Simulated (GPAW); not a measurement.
# Quasiparticle gap of MoSeS (2H monolayer (Janus)) in GPAW

How does a plane-wave GW calculation on MoSeS (2H monolayer (Janus)) run from the first input to the gap?

Program: GPAW 26.7.0. Level of theory: PBE and many-body steps on it, plane waves. Results are calculated unless marked as measured.

**What was measured.**

- Gap 1.755 eV: optical gap, A-exciton transition energy from PL; photoluminescence; 77 K; monolayer (exfoliated MoSe2 monolayer thermally sulfurized at 800 C) on SiO2/Si (“Lifetime of Excitons in Janus Monolayer MoSSe Prepared from Exfoliated MoSe2”, 2021, arxiv:2112.11211).

### 1. The starting structure

The cell holds 3 atoms: 1 Mo, 1 S and 1 Se. Its edges and angles: a = 3.572 Å, b = 3.572 Å, c = 14.500 Å, α = 90.0°, β = 90.0°, γ = 120.0°. Vacuum lies along c.

The start is a generated structure, not a measured one.

### 2. Relaxation

This step: GPAW 26.7.0; DFT, PBE, plane waves, PAW.

Gaps follow bond lengths, so the structure is brought to rest first.

run.py reads:

```python
import json
import numpy as np
from gpaw.mpi import world
from ase import Atoms
from ase.constraints import FixSymmetry
from ase.filters import FrechetCellFilter
from ase.optimize import BFGS
from gpaw import GPAW, PW, FermiDirac

atoms = Atoms(['Mo', 'S', 'Se'],
    cell=[[3.5719365950, 0.0000000000, 0.0000000000],
      [-1.7859682975, 3.0933878320, 0.0000000000],
      [0.0000000000, 0.0000000000, 14.5000000000]],
    scaled_positions=[[0.3333333333, 0.6666666667, 0.5000000000],
      [0.6666666667, 0.3333333333, 0.6202606945],
      [0.6666666667, 0.3333333333, 0.3797393055]],
    pbc=(True, True, False))
atoms.set_constraint(FixSymmetry(atoms))
atoms.calc = GPAW(mode=PW(550),
    xc='PBE',
    kpts={'size': (9, 9, 1), 'gamma': True},
    occupations=FermiDirac(0.02),
    convergence={'density': 1e-5},
    txt='relax.txt')
steps = []
opt = BFGS(FrechetCellFilter(atoms, mask=[1, 1, 0, 0, 0, 1]), logfile='bfgs.log')
opt.attach(lambda: steps.append([atoms.get_potential_energy(), atoms.cell[:], atoms.positions.copy(), atoms.get_forces()]))
converged = opt.run(fmax=0.03, steps=50)
res = {'converged': bool(converged), 'steps': steps, 'cell': atoms.cell[:], 'frac': atoms.get_scaled_positions()}

if world.rank == 0:
    with open('result.json', 'w') as f:
        json.dump(res, f, default=lambda x: x.tolist())
```

Launch:

```sh
$ mpirun -n 16 gpaw python run.py
```

Numbers of over 12 decimals in the logs are rounded to 6 here.

Output:

```text
Step     Time          Energy          fmax
BFGS:    0       -19.820236        3.145369
BFGS:    1       -20.242308        2.663800
BFGS:    2       -21.071131        1.770547
[...]
BFGS:    7       -21.182749        0.104617
BFGS:    8       -21.183157        0.020717
```

Run time: 28 s. Hardware: 16 MPI ranks of Arm Neoverse V2, shared host; peak memory 3.2 GiB; 6.4 min of CPU time.

Relaxation path:

| step | energy less that of the first step (eV) | largest force (eV/Å) |
| --- | --- | --- |
| 1 | 0.0000 | 3.1454 |
| 2 | -0.4221 | 2.6638 |
| 3 | -1.2509 | 1.7705 |
| 4 | -1.3065 | 0.2536 |
| 5 | -1.3249 | 0.3271 |
| 6 | -1.3473 | 0.5382 |
| 7 | -1.3555 | 0.4396 |
| 8 | -1.3625 | 0.1046 |
| 9 | -1.3629 | 0.0207 |

The atoms that moved most (Å):

```csv
atom,dx,dy,dz,length
S2,0.000,0.000,-0.156,0.156
Se3,0.000,0.000,0.098,0.098
Mo1,0.000,0.000,0.058,0.058
```

Final coordinates:

```xyz
3
Lattice="3.2493 0.0000 0.0000 -1.6246 2.8140 0.0000 0.0000 0.0000 14.5000" Properties=species:S:1:pos:R:3
Mo    0.0000    1.8760    7.3082
S     1.6246    0.9380    8.8376
Se    1.6246    0.9380    5.6042
```

### 3. Ground state

The ground-state density comes first.

run.py reads:

```python
import json
import numpy as np
from gpaw.mpi import world
from ase import Atoms
from gpaw import GPAW, PW, FermiDirac

atoms = Atoms(['Mo', 'S', 'Se'],
    cell=[[3.2492817041, 0.0000000000, 0.0000000000],
      [-1.6246408521, 2.8139604998, 0.0000000000],
      [0.0000000000, 0.0000000000, 14.5000000000]],
    scaled_positions=[[0.3333333333, 0.6666666667, 0.5040108252],
      [0.6666666667, 0.3333333333, 0.6094897513],
      [0.6666666667, 0.3333333333, 0.3864974468]],
    pbc=(True, True, False))
calc = GPAW(mode=PW(450),
    xc='PBE',
    kpts={'size': (12, 12, 1), 'gamma': True},
    occupations=FermiDirac(0.001),
    nbands=-7,
    convergence={'density': 1e-6, 'bands': -3},
    maxiter=100,
    txt='gs.txt')
atoms.calc = calc
res = {'energy': atoms.get_potential_energy()}
kpts = calc.get_ibz_k_points()
res['kpts'] = kpts
res['eigenvalues'] = [calc.get_eigenvalues(kpt=k) for k in range(len(kpts))]
res['n_electrons'] = calc.get_number_of_electrons()
calc.write('gs.gpw')

if world.rank == 0:
    with open('result.json', 'w') as f:
        json.dump(res, f, default=lambda x: x.tolist())
```

Launch:

```sh
$ mpirun -n 16 gpaw python run.py
```

Output:

```text
__  _  _
 | _ |_)|_||  |
 |__||  | ||/\| - 26.7.0

Input parameters:
  mode=PW(ecut=450.000000),
  convergence={'density': 1e-06, 'bands': -3},
  kpts=MonkhorstPack(size=(12, 12, 1), gamma=True),
  maxiter=100,
  nbands=-7,
  occupations=Occupations(name='fermi-dirac', width=0.001, fixmagmom=False),
  xc=XC(name='PBE')
  [... matrices ...]
Diagonalizing LCAO Hamiltonian
Converting LCAO to pw mode

           S

        Mo

           Se

Atoms  # Å, Bohr magnetons
|   | symbol |         x |        y |        z |    initial magnetic moments |
| 0 |     Mo | -0.000000 | 1.875974 | 7.308157 | ( 0.0000,  0.0000,  0.0000) |
| 1 |      S |  1.624641 | 0.937987 | 8.837601 | ( 0.0000,  0.0000,  0.0000) |
| 2 |     Se |  1.624641 | 0.937987 | 5.604213 | ( 0.0000,  0.0000,  0.0000) |

Unit cell  # Å
| periodic |         x |        y |         z |   lengths |     angles |
|      yes |  3.249282 | 0.000000 |  0.000000 |  3.249282 |  90.000000 |
|      yes | -1.624641 | 2.813960 |  0.000000 |  3.249282 |  90.000000 |
|       no |  0.000000 | 0.000000 | 14.500000 | 14.500000 | 120.000000 |

Number of symmetries: 6
Symmetry operations  # r_c * U_cc + t_c -> r_c
|   | kind |            matrix            |
| 0 |  σ   |  1, 1, 0,  0,-1, 0,  0, 0, 1 |
| 1 |  E   |  1, 0, 0,  0, 1, 0,  0, 0, 1 |
| 2 |  C3  |  0, 1, 0, -1,-1, 0,  0, 0, 1 |
| 3 |  σ   |  0,-1, 0, -1, 0, 0,  0, 0, 1 |
| 4 |  σ   | -1, 0, 0,  1, 1, 0,  0, 0, 1 |
| 5 |  C3  | -1,-1, 0,  1, 0, 0,  0, 0, 1 |

BZ-sampling:
  Number of BZ points: 144
  Number of IBZ points: 19

  Monkhorst-Pack size: [12, 12, 1]
  Monkhorst-Pack shift: [0.041667, 0.041667, 0.0]

K-points  # in reciprocal-cell coordinates
|     |                                coordinates |     weight |
|   0 | ( -0.00000000,  -0.00000000,   0.00000000) | 0.00694444 |
|   1 | (  0.08333333,  -0.00000000,   0.00000000) | 0.04166667 |
|   2 | (  0.16666667,  -0.08333333,   0.00000000) | 0.04166667 |
|   3 | (  0.16666667,  -0.00000000,   0.00000000) | 0.04166667 |
|   4 | (  0.25000000,  -0.08333333,   0.00000000) | 0.08333333 |
|   5 | (  0.25000000,  -0.00000000,   0.00000000) | 0.04166667 |
|   6 | (  0.33333333,  -0.16666667,   0.00000000) | 0.04166667 |
|   7 | (  0.33333333,  -0.08333333,   0.00000000) | 0.08333333 |
|   8 | (  0.33333333,  -0.00000000,   0.00000000) | 0.04166667 |
|   9 | (  0.33333333,   0.33333333,   0.00000000) | 0.01388889 |
| ... |                                            |            |
|  18 | (  0.50000000,   0.50000000,   0.00000000) | 0.02083333 |

Plane wave coefficients: 2907
Cutoff: 450.000000 eV

Spin-components: 1 (collinear spins)
Bands:           20
Projectors:      16
Spin-degeneracy: 2
Datatype:        complex128

  Storage: CPU
  Wave functions: 17_674_560 bytes (1_104_660 per core)
  Projectors: 24_744_384 bytes (1_546_524 per core)
  [... matrices ...]
Parallelization:
  kpt:    4
  domain: 4
  band:   1

Density:
  Valence electrons: 26.0
  Components: 1
  Grid points: [16 16 72]
  Charge: 0.0  # |e|

Potential:
  Grid points: [16 16 72]

species:
  Mo:
    name:    Molybdenum
    Z:       42.0
    valence: 14
    core:    28
    charge:  0.0  # [|e|]
    compensation charges:
      type: gauss
      rc: 0.38  # [Å]
      lmax: 2
    cutoffs:
      filter: 2.16  # [Å]
      core: 1.42  # [Å]
    projectors
    | kind |    occ | energy [eV] | rcut [Å] |
    |   4s |  2.000 |     -64.307 |    1.238 |
    |   5s |  1.000 |      -4.084 |    1.238 |
    |   4p |  6.000 |     -38.491 |    1.296 |
    |   5p |  0.000 |      -1.044 |    1.296 |
    |   4d |  5.000 |      -3.754 |    1.296 |
    |    d |        |      23.458 |    1.296 |

    Using partial waves for Mo as LCAO basis

  S:
    name:    Sulfur
    Z:       16.0
    valence: 6
    core:    10
    charge:  0.0  # [|e|]
    compensation charges:
      type: gauss
      rc: 0.24  # [Å]
      lmax: 2
    cutoffs:
      filter: 1.77  # [Å]
      core: 1.66  # [Å]
    projectors
    | kind |    occ | energy [eV] | rcut [Å] |
    |   3s |  2.000 |     -17.254 |    0.974 |
    |   3p |  4.000 |      -7.008 |    0.979 |
    |    s |        |       9.957 |    0.974 |
    |    p |        |      20.203 |    0.979 |
    |    d |        |       0.000 |    0.900 |

    Using partial waves for S as LCAO basis

  Se:
    name:    Selenium
    Z:       34.0
    valence: 6
    core:    28
    charge:  0.0  # [|e|]
    compensation charges:
      type: gauss
      rc: 0.27  # [Å]
      lmax: 2
    cutoffs:
      filter: 1.77  # [Å]
      core: 2.67  # [Å]
    projectors
    | kind |    occ | energy [eV] | rcut [Å] |
    |   4s |  2.000 |     -17.277 |    0.847 |
    |   4p |  4.000 |      -6.512 |    1.005 |
    |    s |        |       9.935 |    0.847 |
    |    p |        |      20.699 |    1.005 |
    |    d |        |       0.000 |    0.847 |

    Using partial waves for Se as LCAO basis

Reference energy: -187095.224660  # eV

eigensolver:
  PPCG
  Converge bands: -3
  niter=2

density mixing:
  MSR1-Mixer
  Pratt-step length: 0.05
  Maximum mixing coefficient: 0.75
  Old densities: 10
  SVD Regularization: 0.005
  Good broyden scale: 1.0
  Trust region scale: 1.0
  Backstep threshold: 4.0
  History deletion threshold: 6.0
  Fourier metric: weight=20.0, sigma=0.015

occupation numbers:
  Fermi-Dirac:
    width: 0.0010  # eV

poisson solver:
  ecut: 3600.000000  # eV

xc functional:
  name: PBE with 2 nearest neighbor stencil

Initialization done in: 1.036 s

convergence criteria:
- Maximum integral of absolute [dens]ity change: 1e-06 electrons / valence electron
- Maximum [total energy] change in last 3 cyles: 0.0005 eV / valence electron
- Maximum integral of absolute [eigenst]ate change: 4e-08 eV^2 / valence electron
maximum number of iterations: 100

SCF iterations
|iter     |     time |      energy | eigst |  dens |
|iter:   1|  |  -22.613375 | +0.65 |       |
|iter:   2|  |  -22.125010 | -1.05 | -0.99 |
|iter:   3|  |  -21.209625 | -0.79 | -1.06 |
|iter:   4|  |  -21.250561 | -1.20 | -1.48 |
|iter:   5|  |  -21.172647 | -1.22 | -1.66 |
|iter:   6|  |  -21.169429 | -2.36 | -1.89 |
|iter:   7|  |  -21.167169c| -3.07 | -2.33 |
|iter:   8|  |  -21.167134c| -4.23 | -2.96 |
|iter:   9|  |  -21.167131c| -5.35 | -3.45 |
|iter:  10|  |  -21.167131c| -6.43 | -4.16 |
|iter:  11|  |  -21.167131c| -7.28 | -4.73 |
|iter:  12|  |  -21.167131c| -7.85c| -5.48 |
|iter:  13|  |  -21.167131c| -8.15c| -6.07c|

Converged in 13 steps
SCF loop duration: 2.645 s (0.203 s/step)
Energy contributions relative to reference atoms: (reference = -187095.224660)
  [... matrices ...]
Energy contributions:
  Kinetic:           0.311147
  Coulomb:          -6.328122
  Zero:             -0.271634
  External:          0.000000
  Xc:              -14.878521
  Entropy:          -0.000000
  Spinorbit:         0.000000
  ----------------------------
  Free energy:     -21.167131
  Extrapolated:    -21.167131

dipole moment: (1.028754, -0.593937, -0.060347)  # |e|*Ang

Fermi level: 1.530
Eigenvalues  # (at kpt = [-0.000, -0.000, 0.000])
| band index |      eig [eV] | occ [0-2] |
|          0 |       -60.783 |     2.000 |
|        ... |               |           |
|          5 |       -12.799 |     2.000 |
|          6 |        -5.323 |     2.000 |
|          7 |        -2.330 |     2.000 |
|          8 |        -2.330 |     2.000 |
|          9 |        -1.783 |     2.000 |
|         10 |        -1.078 |     2.000 |
|         11 |        -1.078 |     2.000 |
|         12 |         0.087 |     2.000 |
|         13 |         2.894 |     0.000 |
|         14 |         2.894 |     0.000 |
|         15 |         3.225 |     0.000 |
|         16 |         3.225 |     0.000 |
|         17 |         4.943 |     0.000 |
|         18 |         5.807 |     0.000 |
|         19 |         6.187 |     0.000 |

Gap: 1.556 eV
Transition (v -> c):
  (s=0, k=9, n=12, [0.33, 0.33, 0.00]) -> (s=0, k=9, n=13, [0.33, 0.33, 0.00])
No difference between direct/indirect transitions
vacuum-level: 5.745  # V
# Writing to gs.gpw (mode='')
  [... matrices ...]
```

Elapsed: 5.6 s, on 16 MPI ranks; peak memory 2.4 GiB.

Numbers from this step:

* total energy: -21.17 eV
* gap: 1.556 eV
* k of the valence top: 0.3333, 0.3333, 0
* k of the conduction bottom: 0.3333, 0.3333, 0
* least direct gap: 1.556 eV

The gap is direct, at (0.333, 0.333, 0.000).

### 4. Bands along the symmetry lines

The cheap functional maps the bands first; the places of the edges decide which points the dearer methods must see.

run.py reads:

```python
import json
import numpy as np
from gpaw.mpi import world
from gpaw import GPAW

path = [[0.000000, 0.000000, 0.000000],
    [0.062500, 0.000000, 0.000000],
    [0.125000, 0.000000, 0.000000],
    [0.187500, 0.000000, 0.000000],
    [0.250000, 0.000000, 0.000000],
    [0.312500, 0.000000, 0.000000],
    [0.375000, 0.000000, 0.000000],
    [0.437500, 0.000000, 0.000000],
    [0.500000, 0.000000, 0.000000],
    [0.479167, 0.041667, 0.000000],
    [0.458333, 0.083333, 0.000000],
    [0.437500, 0.125000, 0.000000],
    [0.416667, 0.166667, 0.000000],
    [0.395833, 0.208333, 0.000000],
    [0.375000, 0.250000, 0.000000],
    [0.354167, 0.291667, 0.000000],
    [0.333333, 0.333333, 0.000000],
    [0.291667, 0.291667, 0.000000],
    [0.250000, 0.250000, 0.000000],
    [0.208333, 0.208333, 0.000000],
    [0.166667, 0.166667, 0.000000],
    [0.125000, 0.125000, 0.000000],
    [0.083333, 0.083333, 0.000000],
    [0.041667, 0.041667, 0.000000],
    [0.000000, 0.000000, 0.000000]]
calc = GPAW('gs.gpw').fixed_density(kpts=path,
    symmetry='off',
    nbands=23,
    convergence={'bands': 19},
    txt='bands.txt')
res = {}
kpts = calc.get_ibz_k_points()
res['kpts'] = kpts
res['eigenvalues'] = [calc.get_eigenvalues(kpt=k) for k in range(len(kpts))]
res['n_electrons'] = calc.get_number_of_electrons()

if world.rank == 0:
    with open('result.json', 'w') as f:
        json.dump(res, f, default=lambda x: x.tolist())
```

Launch:

```sh
$ mpirun -n 16 gpaw python run.py
```

Output:

```text
Diagonalizing LCAO Hamiltonian
Converting LCAO to pw mode
convergence criteria:
- Maximum integral of absolute [eigenst]ate change: 4e-08 eV^2 / valence electron
maximum number of iterations: 100

SCF iterations
|iter     |     time |      energy | eigst |  dens |
|iter:   1|  |             | +1.11 |       |
|iter:   2|  |             | -0.02 |       |
|iter:   3|  |             | -0.69 |       |
[...]
|iter:   9|  |             | -6.07 |       |
|iter:  10|  |             | -6.82 |       |
|iter:  11|  |             | -7.41c|       |
SCF steps: 11
  __  _  _
 | _ |_)|_||  |
 |__||  | ||/\| - 26.7.0

Input parameters:
  mode=PW(ecut=450.000000),
  convergence={'bands': 19},
  gpts=array([16, 16, 72]),
  kpts=KPoints(kpts=array([[0.      , 0.      , 0.      ],
         [0.0625  , 0.      , 0.      ],
         [0.125   , 0.      , 0.      ],
         [0.1875  , 0.      , 0.      ],
[...]
[0.479167, 0.041667, 0.      ],
         [0.458333, 0.083333, 0.      ],
[...]
[0.416667, 0.166667, 0.      ],
[...]
[0.25    , 0.25    , 0.      ],
[...]
[0.125   , 0.125   , 0.      ],
         [0.083333, 0.083333, 0.      ],
         [0.041667, 0.041667, 0.      ],
         [0.      , 0.      , 0.      ]])),
  maxiter=100,
  nbands=23,
  occupations=Occupations(name='fermi-dirac', width=0.001, fixmagmom=False),
  parallel={},
  symmetry=Symmetry(point_group=False, time_reversal=False),
  xc=XC(name='PBE')
  [... matrices ...]
timing:  # [seconds]
  Total: 0.066  # ━━━━━━━━━━━━━━━━━━━━━━━━━━━━━━━━━━━━━━━━━━━━━━━━━━━━━━━━━━━
```

Wall time 5.1 s (16 MPI ranks); peak memory 2.8 GiB.

Numbers from this step:

```yaml
gap: 1.556 eV
k_of_the_valence_top: 0.3333, 0.3333, 0
k_of_the_conduction_bottom: 0.3333, 0.3333, 0
least_direct_gap: 1.556 eV
```

The gap is 1.556 eV, as in the run before at this level.

Electronic bands along the path, in eV, zero at the top of the highest filled band:

```csv
point,band 10,band 11,band 12,band 13,band 14,band 15,band 16,band 17
Γ,-1.87,-1.17,-1.17,0.00,2.80,2.80,3.13,3.13
halfway,-2.35,-1.42,-1.38,-0.63,1.93,2.33,2.81,3.72
M,-2.92,-1.84,-0.75,-0.60,2.06,2.48,3.68,4.16
halfway,-3.01,-2.27,-1.84,-0.24,1.95,2.77,3.31,4.13
K,-3.43,-2.87,-2.07,0.00,1.56,2.83,3.29,4.58
halfway,-2.98,-1.77,-1.13,-0.58,1.73,2.30,2.60,4.00
Γ,-1.87,-1.17,-1.17,0.00,2.80,2.80,3.13,3.13
```

### 5. Empty states on the mesh, 12×12×1 mesh, 311 bands

The sums over transitions need many empty states on a uniform mesh; this step solves for them.

run.py reads:

```python
import json
import numpy as np
from gpaw.mpi import world
from gpaw import GPAW

calc = GPAW('gs.gpw').fixed_density(kpts={'size': (12, 12, 1), 'gamma': True},
    parallel={'domain': 1, 'band': 1},
    txt='nscf.txt')
calc.diagonalize_full_hamiltonian(nbands=311)
calc.write('full.gpw', mode='all')
res = {}
kpts = calc.get_ibz_k_points()
res['kpts'] = kpts
res['eigenvalues'] = [calc.get_eigenvalues(kpt=k) for k in range(len(kpts))]
res['n_electrons'] = calc.get_number_of_electrons()

if world.rank == 0:
    with open('result.json', 'w') as f:
        json.dump(res, f, default=lambda x: x.tolist())
```

Launch:

```sh
$ mpirun -n 16 gpaw python run.py
```

Output:

```text
Diagonalizing LCAO Hamiltonian
Converting LCAO to pw mode
convergence criteria:
- Maximum integral of absolute [eigenst]ate change: 4e-08 eV^2 / valence electron
maximum number of iterations: 100

SCF iterations
|iter     |     time |      energy | eigst |  dens |
|iter:   1|  |             | +0.50 |       |
|iter:   2|  |             | -0.96 |       |
|iter:   3|  |             | -2.03 |       |
[...]
|iter:   8|  |             | -6.57 |       |
|iter:   9|  |             | -7.34 |       |
|iter:  10|  |             | -7.89c|       |
SCF steps: 10
  __  _  _
 | _ |_)|_||  |
 |__||  | ||/\| - 26.7.0

Input parameters:
  mode=PW(ecut=450.000000),
  convergence={'density': 1e-06, 'bands': -3},
  gpts=array([16, 16, 72]),
  kpts=MonkhorstPack(size=(12, 12, 1), gamma=True),
  maxiter=100,
  nbands=20,
  occupations=Occupations(name='fermi-dirac', width=0.001, fixmagmom=False),
  parallel={'domain': 1, 'band': 1},
  xc=XC(name='PBE')
Matrix size: 2907x2907
# Writing to full.gpw (mode='all')
  [... matrices ...]

timing:  # [seconds]
  Total: 51.254  # ━━━━━━━━━━━━━━━━━━━━━━━━━━━━━━━━━━━━━━━━━━━━━━━━━━━━━━━━━━
```

Run time: 55 s. Hardware: 16 MPI ranks; peak memory 11 GiB; 14 min of CPU time.

This step gave:

* gap: 1.556 eV
* k of the valence top: 0.3333, 0.3333, 0
* k of the conduction bottom: 0.3333, 0.3333, 0
* least direct gap: 1.556 eV
* k points computed: 19
* lowest point of the top converged band, above the valence top: 94.7777 eV

On this mesh the gap is 1.556 eV.

[end of part 1 of 2]

[Paths, hosts, dates, memory and timing lines, banners, echoed tables and standing remarks are left out of the program output.]

[Logs are printed without paths, hosts, clocks, repeated set-up lines and the standing remarks that a program may print on its own settings, such as how far it seeks lower states.]

[Runs of the session that timed out or met a known fault of the program may be left out.]

[Hosts, paths, dates, database ids (printed as entryN), source tags and the programs' standing remarks are cut or masked in the printed files.]
